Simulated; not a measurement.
# GaSb (F-43m): free strain along [111] against strain, fitted and tested on a withheld row

The database entry behind the starting cell differs from later determinations by our own check (about 0.4 % long), so it need not match the best structure at ambient conditions.

System: GaSb (F-43m), 1 Ga and 1 Sb in the cell. From the study “GaSb (F-43m) under biaxial strain in the (111) plane”.

Method: DFT r2SCAN, scalar-relativistic, plane waves, PAW; PAW set soft_1. Settings shared by all rows: cutoff 500 eV, Gaussian occupations, smearing width 0.02 eV. Spin-orbit coupling is left out, which can matter for the heavy elements here. The PAW files were made for PBE; the program adapts parts of them to the functional of the run, but their partial waves stay those of PBE, an approximation that was not tested in this session. Only the zone centre was solved, so an instability at another wavevector cannot show here. The k mesh is shifted off Γ, so the gap on the mesh misses a band edge that lies there. The shift also lowers the symmetry that the program can use, which splits degenerate modes slightly; labels are left out.

Stress is positive in compression; energies are extrapolated to zero smearing, and E0 is that at rest; the edges not held and the atoms are relaxed in each cell; all runs use 12×12×12 k points and Gaussian smearing of 0.02 eV.

Results; the value marked ? is withheld:

```
strain (%)  free strain along [111] (%)
        -4                            ?
        -3                        1.363
        -2                        0.886
        -1                        0.429
         0                        0.000
         1                       -0.431
         2                       -0.831
         3                       -1.225
         4                       -1.606
```

Choose a law, fit it, and give the withheld free strain along [111] (strain = -4 %).

**Law.** A free edge answers a strain in proportion at first, so a cubic holds the ratio and its change. In symbols, y = c0 + c1 x + c2 x² + c3 x³, both in %, with free strain along [111] in %.

**Fit.** Least squares on 8 rows gives c0 = -0.0058961, c1 = -0.4286, c2 = 0.0082987 and c3 = -2.9040e-4.

```
strain (%)  computed      fit  computed − fit
        -3     1.363   1.3624          0.0006
        -2     0.886   0.8868         -0.0008
        -1     0.429   0.4313         -0.0023
         0     0.000  -0.0059          0.0059
         1    -0.431  -0.4265         -0.0045
         2    -0.831  -0.8322          0.0012
         3    -1.225  -1.2248         -0.0002
         4    -1.606  -1.6061          0.0001
```

At zero strain the ratio is −c1 = 0.429, the biaxial relaxation ratio of this plane.

**Prediction.** At strain = -4 % the law predicts 1.8599 %. The computed value is 1.849 %, 0.0109 below the prediction (0.6 % of it). The row lies beyond the fitted rows, so this is an extrapolation. The miss is 3.9 times the rms residual of the fit, 0.0028.

Wall times in the study that this comes from, which may hold more runs than are used here (r2SCAN, GaSb, 2 atoms, cutoff 500 eV), all on 4 threads of AMD EPYC 9B45 (Zen 5), shared host:

| run | k-mesh | runs | wall time |
| --- | --- | --- | --- |
| cell relaxation | 10×10×10 | 1 | 4 s |
| cell relaxation | 12×12×12 | 9 | 10 to 23 s each |
| DFPT phonons | 12×12×12 | 9 | 40 to 52 s each |

[Logs are printed without paths, hosts, clocks, repeated set-up lines and the standing remarks that a program may print on its own settings, such as how far it seeks lower states.]

[Hosts, paths, dates, database ids (printed as entryN), source tags and the programs' standing remarks are cut or masked in the printed files.]
